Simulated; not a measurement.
## The hydrogen on a lattice site H_O in SiO2 (P3_221) at charge +1

Wanted: the geometry of H_O at charge +1 in SiO2 (P3_221), and the states that it brings. We take a cell of 72 host atoms with 1 O taken out and 1 H put in.

Program: an electronic-structure code. Level of theory: plane-wave PAW DFT, PBEsol; relaxation and single points of a defect supercell at fixed charge in a uniform background. Results are calculated unless marked as measured.

## (1) The structure

The cell holds 72 atoms: 24 Si, 47 O and 1 H. Its edges and angles: a = 9.896 Å, b = 9.896 Å, c = 10.882 Å, α = 90.0°, β = 90.0°, γ = 120.0°. It derives from SiO2 (space group P3_221). Nearest the centre at fractional (0.294, 0.427, 0.441): H5 at 0.00 Å, Si11 at 1.62 Å, Si21 at 1.62 Å, O17 at 2.63 Å, O7 at 2.64 Å, O25 at 2.64 Å, O27 at 2.65 Å, O4 at 2.67 Å. The cell carries charge +1.

The host's dielectric constants go in as inputs: (2.49, 2.49, 2.52) for the electrons alone, (4.63, 4.63, 4.85) with the ions, from a response run on this crystal (DFPT, PBEsol) at that run's own cell.

The cell's shortest repeat is 9.9 Å.

## (2) Geometry, PBEsol

Each atom starts 0.05 Å or so off its site in a random direction. Forces are taken at one point at (¼, ¼, ¼). The cell holds 1 electron fewer than the neutral one, with a uniform background that keeps it neutral on the whole.

Input file qp1.relax/input.yaml:

```yaml
crystal:
  lattice:
    - [9.89647401, 0.0, 0.0]
    - [-4.94823701, 8.5705979, 0.0]
    - [0.0, 0.0, 10.88248217]
  atoms:
    - { symbol: Si, position: [0.0, 0.23513139, 0.16666667] }
    - { symbol: Si, position: [0.26486861, 0.26486861, 0.0] }
    - { symbol: Si, position: [0.23513139, 0.0, 0.33333333] }
    - { symbol: O, position: [0.07267881, 0.36643258, 0.27399048] }
    - { symbol: H, position: [0.29375378, 0.42732119, 0.44065715] }
    - { symbol: O, position: [0.13356742, 0.20624622, 0.10732382] }
    - { symbol: O, position: [0.20624622, 0.13356742, 0.39267618] }
    - { symbol: O, position: [0.42732119, 0.29375378, 0.05934285] }
    - { symbol: O, position: [0.36643258, 0.07267881, 0.22600952] }
    - { symbol: Si, position: [0.0, 0.23513139, 0.66666667] }
    - { symbol: Si, position: [0.26486861, 0.26486861, 0.5] }
    - { symbol: Si, position: [0.23513139, 0.0, 0.83333333] }
    - { symbol: O, position: [0.07267881, 0.36643258, 0.77399048] }
    - { symbol: O, position: [0.29375378, 0.42732119, 0.94065715] }
    - { symbol: O, position: [0.13356742, 0.20624622, 0.60732382] }
    - { symbol: O, position: [0.20624622, 0.13356742, 0.89267618] }
    - { symbol: O, position: [0.42732119, 0.29375378, 0.55934285] }
    - { symbol: O, position: [0.36643258, 0.07267881, 0.72600952] }
    - { symbol: Si, position: [0.0, 0.73513139, 0.16666667] }
    - { symbol: Si, position: [0.26486861, 0.76486861, 0.0] }
    - { symbol: Si, position: [0.23513139, 0.5, 0.33333333] }
    - { symbol: O, position: [0.07267881, 0.86643258, 0.27399048] }
    - { symbol: O, position: [0.29375378, 0.92732119, 0.44065715] }
    - { symbol: O, position: [0.13356742, 0.70624622, 0.10732382] }
    - { symbol: O, position: [0.20624622, 0.63356742, 0.39267618] }
    - { symbol: O, position: [0.42732119, 0.79375378, 0.05934285] }
    - { symbol: O, position: [0.36643258, 0.57267881, 0.22600952] }
    - { symbol: Si, position: [0.0, 0.73513139, 0.66666667] }
    - { symbol: Si, position: [0.26486861, 0.76486861, 0.5] }
    - { symbol: Si, position: [0.23513139, 0.5, 0.83333333] }
    - { symbol: O, position: [0.07267881, 0.86643258, 0.77399048] }
    - { symbol: O, position: [0.29375378, 0.92732119, 0.94065715] }
    - { symbol: O, position: [0.13356742, 0.70624622, 0.60732382] }
    - { symbol: O, position: [0.20624622, 0.63356742, 0.89267618] }
    - { symbol: O, position: [0.42732119, 0.79375378, 0.55934285] }
    - { symbol: O, position: [0.36643258, 0.57267881, 0.72600952] }
    - { symbol: Si, position: [0.5, 0.23513139, 0.16666667] }
    - { symbol: Si, position: [0.76486861, 0.26486861, 0.0] }
    - { symbol: Si, position: [0.73513139, 0.0, 0.33333333] }
    - { symbol: O, position: [0.57267881, 0.36643258, 0.27399048] }
    - { symbol: O, position: [0.79375378, 0.42732119, 0.44065715] }
    - { symbol: O, position: [0.63356742, 0.20624622, 0.10732382] }
    - { symbol: O, position: [0.70624622, 0.13356742, 0.39267618] }
    - { symbol: O, position: [0.92732119, 0.29375378, 0.05934285] }
    - { symbol: O, position: [0.86643258, 0.07267881, 0.22600952] }
    - { symbol: Si, position: [0.5, 0.23513139, 0.66666667] }
    - { symbol: Si, position: [0.76486861, 0.26486861, 0.5] }
    - { symbol: Si, position: [0.73513139, 0.0, 0.83333333] }
    - { symbol: O, position: [0.57267881, 0.36643258, 0.77399048] }
    - { symbol: O, position: [0.79375378, 0.42732119, 0.94065715] }
    - { symbol: O, position: [0.63356742, 0.20624622, 0.60732382] }
    - { symbol: O, position: [0.70624622, 0.13356742, 0.89267618] }
    - { symbol: O, position: [0.92732119, 0.29375378, 0.55934285] }
    - { symbol: O, position: [0.86643258, 0.07267881, 0.72600952] }
    - { symbol: Si, position: [0.5, 0.73513139, 0.16666667] }
    - { symbol: Si, position: [0.76486861, 0.76486861, 0.0] }
    - { symbol: Si, position: [0.73513139, 0.5, 0.33333333] }
    - { symbol: O, position: [0.57267881, 0.86643258, 0.27399048] }
    - { symbol: O, position: [0.79375378, 0.92732119, 0.44065715] }
    - { symbol: O, position: [0.63356742, 0.70624622, 0.10732382] }
    - { symbol: O, position: [0.70624622, 0.63356742, 0.39267618] }
    - { symbol: O, position: [0.92732119, 0.79375378, 0.05934285] }
    - { symbol: O, position: [0.86643258, 0.57267881, 0.22600952] }
    - { symbol: Si, position: [0.5, 0.73513139, 0.66666667] }
    - { symbol: Si, position: [0.76486861, 0.76486861, 0.5] }
    - { symbol: Si, position: [0.73513139, 0.5, 0.83333333] }
    - { symbol: O, position: [0.57267881, 0.86643258, 0.77399048] }
    - { symbol: O, position: [0.79375378, 0.92732119, 0.94065715] }
    - { symbol: O, position: [0.63356742, 0.70624622, 0.60732382] }
    - { symbol: O, position: [0.70624622, 0.63356742, 0.89267618] }
    - { symbol: O, position: [0.92732119, 0.79375378, 0.55934285] }
    - { symbol: O, position: [0.86643258, 0.57267881, 0.72600952] }
  host:
    repeats: [2, 2, 2]
    atoms:
      - { symbol: Si, position: [0.0, 0.47026278, 0.33333333] }
      - { symbol: Si, position: [0.52973722, 0.52973722, 0.0] }
      # ... 7 more atoms of the perfect host
total_charge: 1
basis:
  ecutwfc: 420
  xc_grid: 2
hamiltonian:
  xc: pbesol
  pseudopotentials: { kind: paw, paw: { folder: soft_1 }, xc_functional: pbe }
kpoints:
  mp_grid: { grid: [1, 1, 1], shift: [0.25, 0.25, 0.25] }
scf:
  occupations: { method: fixed }
  max_iter: 60
output:
  forces: true
  charged_corrections:
    epsilon: [2.49, 2.49, 2.52]
    static_epsilon: [4.63, 4.63, 4.85]
    defect_position: [0.293754, 0.427321, 0.440657]
relax:
  f_tol: 0.02
  max_steps: 80
  random_displacement: { amplitude: 0.05, seed: 2071 }
checkpoint:
  write: "../qp1.relax.run"
  compress: false
  write_wavefunctions: true
  write_every: 100000
```

The run is started by

```
dft run input.yaml --threads 4 --pin off --max-ram 7536MiB --backend cpu --events-out ev --progress --plain --runs-dir out
```

Numbers of over 12 decimals in the logs are rounded to 6 here.

The program printed:

```text
[... repeated set-up lines and file paths are left out, and long positions are rounded to six places ...]
Engine: dft, aarch64-unknown-linux-gnu
Pseudopotentials: kind: paw
Pseudopotential: Si, paw, valence charge 4, recommended cutoff 420 eV (normal), soft_1/Si.paw
Pseudopotential: O, paw, valence charge 6, recommended cutoff 420 eV (normal), soft_1/O.paw
Pseudopotential: H, paw, valence charge 1, recommended cutoff 420 eV (normal), soft_1/H.paw
Functional definition: PBEsol
  exchange = pbesol_x
  correlation = pbesol_c
Crystal: 72 atoms, lattice volume = 923.038 Å³
Basis set: ecut = 420 eV, 18049 PW (Γ), exchange–correlation on 144×144×150 points (8 copies of the dense FFT grid, shifted against one another)
Bands: 261, of which v1, the nominal top of the filled ones, is band 189 counted from 1 (188 counted from 0)
Symmetry: 1 space group operations
k-points: 1
Non-local potential: Si, projectors of the file, l = 0: 2, l = 1: 2, l = 2: 1
Non-local potential: O, projectors of the file, l = 0: 2, l = 1: 2, l = 2: 1
Non-local potential: H, projectors of the file, l = 0: 2, l = 1: 1
PAW form: soft (Blöchl's): semilocal exchange-correlation on the pseudo side does not see the compensation charge
PAW frozen core: Si, regenerated for the run's functional, and the local potential with it (the file was generated under x = pbe(κ = 0.804, μ = 0.219515), c = pbe(β = 0.066725))
PAW frozen core: O, regenerated for the run's functional, and the local potential with it (the file was generated under x = pbe(κ = 0.804, μ = 0.219515), c = pbe(β = 0.066725))
PAW one-centre angular grid: Si, 110 points (default); XC on 64 Gauss nodes
PAW one-centre angular grid: O, 110 points (default); XC on 64 Gauss nodes
PAW one-centre angular grid: H, 110 points (default); XC on 64 Gauss nodes
Initial density: superposition of atomic densities (chi_scale 0.1, normalization cell, long waves kept (reshape's long-wave potential 0.24 eV rms))
Initial wavefunctions: pseudopotential atomic-orbital guess
Functional: x = pbesol(κ = 0.804, μ = 0.123457), c = pbesol(β = 0.046)
SCF iter   1: F=—  HF=-41410.729761 eV  |F-HF|=—  |Δ(HF+E_count)|=         —  Δρ=1.26e-1  dr2=1.33e2  ethr=3.10e-3  ⟨swp⟩=5.0  Hψ=861  notcnv=0  defer=68
preconditioner: auto → Resta (q_TF=auto, 2.351 Å⁻¹)  ε∞=2.8  [insulator: Δε(μ)=5.192 eV  Ē_g=17.753 eV  n_scr=212 (ndim 8)  ℏωp=23.8 eV  f_vac=0.005  ε∞_Penn≈2.8]
SCF iter   2: F=—  HF=-41374.159949 eV  |F-HF|=—  |Δ(HF+E_count)|=    3.66e1  Δρ=4.37e-2  dr2=7.52e0  ethr=3.10e-3  ⟨swp⟩=4.0  Hψ=608  notcnv=0  defer=70
SCF iter   3: F=—  HF=-41373.096970 eV  |F-HF|=—  |Δ(HF+E_count)|=    1.06e0  Δρ=2.14e-2  dr2=2.35e0  ethr=1.99e-3  ⟨swp⟩=2.0  Hψ=195  notcnv=0  defer=70
SCF iter   4: F=—  HF=-41373.033548 eV  |F-HF|=—  |Δ(HF+E_count)|=   6.34e-2  Δρ=3.63e-3  dr2=9.45e-2  ethr=6.21e-4  ⟨swp⟩=2.0  Hψ=337  notcnv=0  defer=70
SCF iter   5: F=—  HF=-41373.039462 eV  |F-HF|=—  |Δ(HF+E_count)|=   5.91e-3  Δρ=1.40e-3  dr2=1.43e-2  ethr=2.50e-5  ⟨swp⟩=3.0  Hψ=462  notcnv=0  defer=70
SCF iter   6: F=—  HF=-41373.054470 eV  |F-HF|=—  |Δ(HF+E_count)|=   1.50e-2  Δρ=4.02e-4  dr2=1.45e-3  ethr=3.79e-6  ⟨swp⟩=3.0  Hψ=386  notcnv=0  defer=70
SCF iter   7: F=—  HF=-41373.055475 eV  |F-HF|=—  |Δ(HF+E_count)|=   1.00e-3  Δρ=1.84e-4  dr2=2.75e-4  ethr=3.83e-7  ⟨swp⟩=2.0  Hψ=384  notcnv=0  defer=70
SCF iter   8: F=—  HF=-41373.055593 eV  |F-HF|=—  |Δ(HF+E_count)|=   1.18e-4  Δρ=6.35e-5  dr2=3.72e-5  ethr=7.28e-8  ⟨swp⟩=2.0  Hψ=382  notcnv=0  defer=70
SCF iter   9: F=-41373.055638 eV  HF=-41373.055637 eV  |F-HF|=9.58e-7  |Δ(HF+E_count)|=   4.40e-5  Δρ=1.72e-5  dr2=2.03e-6  ethr=2.65e-9  ⟨swp⟩=5.0  Hψ=914  notcnv=0
SCF 1 converged in 9 iterations: F = -41373.055638 eV  dr2 = 2.03e-6
  greatest PAW one-centre occupation: 0.864 electrons in one spin orbital (limit 2), on the O atom at site 14 (counted from 0), in its partial waves of l = 0
relax step   1: F+E_penalty+E_count = -41373.05563754 eV  Δ(F+E_penalty+E_count) = +0.000e0 eV  max|allowed force component| = 3.519e0 eV/Å  Δτ_max = 0.0000 Å  (9 SCF iters, dr2 threshold 1.00e-5 eV, accepted)
[... the SCF cycles and remarks between the steps are left out from here to the last step ...]
relax step   2: F+E_penalty+E_count = -41374.64348557 eV  Δ(F+E_penalty+E_count) = -1.588e0 eV  max|allowed force component| = 2.137e0 eV/Å  Δτ_max = 0.0594 Å  (5 SCF iters, dr2 threshold 1.00e-4 eV, accepted)
relax step   3: F+E_penalty+E_count = -41375.82318409 eV  Δ(F+E_penalty+E_count) = -1.180e0 eV  max|allowed force component| = 5.777e-1 eV/Å  Δτ_max = 0.2000 Å  (6 SCF iters, dr2 threshold 1.00e-4 eV, accepted)
relax step   4: F+E_penalty+E_count = -41375.87521579 eV  Δ(F+E_penalty+E_count) = -5.203e-2 eV  max|allowed force component| = 1.405e-1 eV/Å  Δτ_max = 0.0310 Å  (5 SCF iters, dr2 threshold 2.44e-5 eV, accepted)
relax step   5: F+E_penalty+E_count = -41375.88171307 eV  Δ(F+E_penalty+E_count) = -6.497e-3 eV  max|allowed force component| = 1.071e-1 eV/Å  Δτ_max = 0.0243 Å  (5 SCF iters, dr2 threshold 1.23e-6 eV, accepted)
relax step   6: F+E_penalty+E_count = -41375.80551421 eV  Δ(F+E_penalty+E_count) = +7.620e-2 eV  max|allowed force component| = 4.882e-1 eV/Å  Δτ_max = 0.1467 Å  (8 SCF iters, dr2 threshold 7.17e-7 eV, rejected (line search))
relax step   7: F+E_penalty+E_count = -41375.89476795 eV  Δ(F+E_penalty+E_count) = -1.305e-2 eV  max|allowed force component| = 4.680e-2 eV/Å  Δτ_max = 0.0388 Å  (9 SCF iters, accepted)
relax step   8: F+E_penalty+E_count = -41375.89586571 eV  Δ(F+E_penalty+E_count) = -1.098e-3 eV  max|allowed force component| = 1.318e-2 eV/Å  Δτ_max = 0.0204 Å  (6 SCF iters, dr2 threshold 4.18e-7 eV, accepted)
iter 1 solved again at ethr=6.31e-11 eV; its pass at ethr=3.10e-3 eV (dr2=2.39e-7 eV) is discarded
SCF iter   1: F=—  HF=-41375.895951 eV  |F-HF|=—  |Δ(HF+E_count)|=         —  Δρ=5.64e-6  dr2=2.38e-7  ethr=6.31e-11  ⟨swp⟩=1.0  Hψ=595  notcnv=0  defer=66
SCF iter   2: F=-41375.895866 eV  HF=-41375.895866 eV  |F-HF|=5.73e-8  |Δ(HF+E_count)|=   8.52e-5  Δρ=2.07e-6  dr2=4.59e-8  ethr=2.65e-11  ⟨swp⟩=3.0  Hψ=981  notcnv=0
SCF 9 converged in 2 iterations: F = -41375.895866 eV  dr2 = 4.59e-8
relax step   9: F+E_penalty+E_count = -41375.89586581 eV  Δ(F+E_penalty+E_count) = -9.729e-8 eV  max|allowed force component| = 1.319e-2 eV/Å  Δτ_max = 0.0000 Å  (2 SCF iters, accepted)
NSCF: frozen V_eff on 1 k-points
the band table was solved once a step of the walk had ended and its energy, with any forces and stress, was formed, with the checks that follow a solve (1430 applications of the Hamiltonian). They found nothing against the state; [...]
SCF converged after 2 iterations
Free energy (F): -41375.895866 eV
Harris-Foulkes:  -41375.895866 eV  (|F-HF|=5.73e-8)
Internal energy: -41375.895866 eV  (E = F + TS)
E sigma→0 (E₀):  -41375.895866 eV
Fermi energy:    2.202750 eV
--- Per-component energies (eV) ---
  E_band       = -1729.954428
  E_kinetic    = 9117.140592
  E_local      = -23296.528076  (includes V_loc(G=0)·N_el)
  E_nonlocal   = 3004.755368
  E_hartree    = 8512.313155
  E_xc         = -4686.636692
  E_vxc        = -5439.466524  (∫ρ·V_xc dr)
  E_paw        = -19376.175020  (= ΣΔE_a)
  E_vpaw       = -2140.519653  (= ΣTr[D̂ρ^β])
  E_aug_tail   = 0.038192  (compensation charges beyond the density's cutoff)
  E_ewald      = -14653.219373
  E_core_change = 2.415989  (= ΣΔE_core)
  E_smearing   = -0.000000  (= −TS)
  E_closure    = 0.000000  (closes the sum)
  E_deformation_potential = 11.594174  (in the stress; not in F)
  Σ components = -41375.895866   (vs F -41375.895866, Δ=0.00e0)
--- Forces (eV/Å), atoms counted from 1 ---
  atom   1  Si    -0.00059294     0.00408620     0.00493303
  atom   2  Si    -0.00072989    -0.00416432     0.00138234
  [... 1 atom left out ...]
  atom   4  O     -0.00703551    -0.00406248    -0.00401297
  atom   5  H     -0.00170378    -0.00073056    -0.00374562
  [... 1 atom left out ...]
  atom   7  O     -0.00004147    -0.00013597    -0.00472976
  [... 3 atoms left out ...]
  atom  11  Si    -0.00648539    -0.00719217     0.01131438
  [... 3 atoms left out ...]
  atom  15  O     -0.00086616     0.00310622    -0.00381697
  [... 1 atom left out ...]
  atom  17  O     -0.00963064     0.00961245    -0.01319523
  [... 3 atoms left out ...]
  atom  21  Si    -0.00054076     0.01104764     0.00702470
  [... 3 atoms left out ...]
  atom  25  O      0.00627495    -0.00345543    -0.00287977
  [... 1 atom left out ...]
  atom  27  O      0.00454154    -0.00351876    -0.00269207
  [... 8 atoms left out ...]
  atom  36  O      0.00129315     0.00134331    -0.00063346
  [... 36 atoms left out ...]
  max |Σ_I F_I| component: 4.21e-5 eV/Å
--- Charged-cell corrections in eV (Makov–Payne, q = +1.000 e, ε = [4.630, 4.630, 4.850]) ---
  F (periodic)     = -41375.895866  (uncorrected; the corrections below are reported, never added to it)
  E_corr1          = +0.446651  (monopole, q²α_M/2ε̄L, of the cell on which ε is isotropic)
  F Makov-Payne    = -41375.449214  (F + E_corr1; no measured alignment; for a localised charge, not one spread in a band: unchecked)
  no potential alignment in this run, which stands beside a crystal: run the host's input off dft write-host-input, and read the two finished runs by dft place-levels (neither reads a slab, a wire or a sheet, whose cell leaves a vacuum)
--- Band table (eV) ---
  k-point 0: bands = ["-16.9888", "-16.9017", "-16.7521", "-16.6738", [... 253 left out ...] "13.7990", "13.9041", "13.9407", "13.9873"]
--- Relaxed structure (9 steps of the walk, 8 accepted, 0 SCFs on fresh bases) ---
  F+E_penalty+E_count = -41375.89586581 eV   max|allowed force component| = 1.319e-2 eV/Å
  atoms:
    - { symbol: Si, position: [-0.001674, 0.229626, 0.165088] }
    - { symbol: Si, position: [0.265726, 0.265722, -0.001475] }
    [... 1 atom left out ...]
    - { symbol: O, position: [0.074256, 0.356470, 0.279216] }
    - { symbol: H, position: [0.294220, 0.413506, 0.429283] }
    [... 1 atom left out ...]
    - { symbol: O, position: [0.209119, 0.131069, 0.391320] }
    [... 3 atoms left out ...]
    - { symbol: Si, position: [0.262430, 0.253583, 0.501232] }
    [... 3 atoms left out ...]
    - { symbol: O, position: [0.130275, 0.218580, 0.599174] }
    [... 1 atom left out ...]
    - { symbol: O, position: [0.427586, 0.302091, 0.561394] }
    [... 3 atoms left out ...]
    - { symbol: Si, position: [0.233368, 0.499830, 0.326268] }
    [... 3 atoms left out ...]
    - { symbol: O, position: [0.211178, 0.618364, 0.409763] }
    [... 1 atom left out ...]
    - { symbol: O, position: [0.372123, 0.570917, 0.228976] }
    [... 8 atoms left out ...]
    - { symbol: O, position: [0.366517, 0.574261, 0.724688] }
    [... 36 atoms left out ...]
```

Wall time 95 s (4 threads of Arm Neoverse V1, shared host); peak memory 1.6 GiB; 5.9 min of CPU time.

Relaxation path:

```csv
step,energy less that of the first step (eV),largest force component (eV/Å)
1,0.0000,3.5194
2,-1.5878,2.1374
3,-2.7675,0.5777
4,-2.8196,0.1405
5,-2.8261,0.1071
6,-2.7499,0.4882
7,-2.8391,0.0468
8,-2.8402,0.0132
9,-2.8402,0.0132
```

Relaxation step 6 was tried and not accepted.

The atoms that moved most (Å, from the sites as typed, ahead of the random displacement, the mean shift of all atoms taken out):

```csv
atom,dx,dy,dz,length
O25,0.123,-0.136,0.184,0.260
H5,0.072,-0.124,-0.125,0.191
O15,-0.094,0.100,-0.090,0.165
O4,0.064,-0.091,0.055,0.124
O23,0.026,-0.085,-0.075,0.116
Si11,0.031,-0.102,0.012,0.108
O53,-0.076,0.053,0.023,0.096
Si10,-0.076,0.044,0.006,0.088
```

The largest force component ends at 0.0132 eV/Å, within the tolerance of 0.02 eV/Å. The energy fell by 2.84 eV, counted from the randomly displaced start.

Neighbours of H5 at the end:

```csv
atom,distance (Å)
Si11,1.649
Si21,1.692
O7,2.518
O17,2.546
O4,2.549
O25,2.549
O27,2.564
O15,2.577
```

[end of part 1 of 2]

[Logs are printed without paths, hosts, clocks, repeated set-up lines and the standing remarks that a program may print on its own settings, such as how far it seeks lower states.]

[Hosts, paths, dates, database ids (printed as entryN), source tags and the programs' standing remarks are cut or masked in the printed files.]

[A defect's name tells the site on which it was built; relaxed atoms can leave that site.]

[For some hosts the program warned that the k-mesh of the response run may be too coarse for force constants and the static dielectric constant; such warnings are not shown here.]
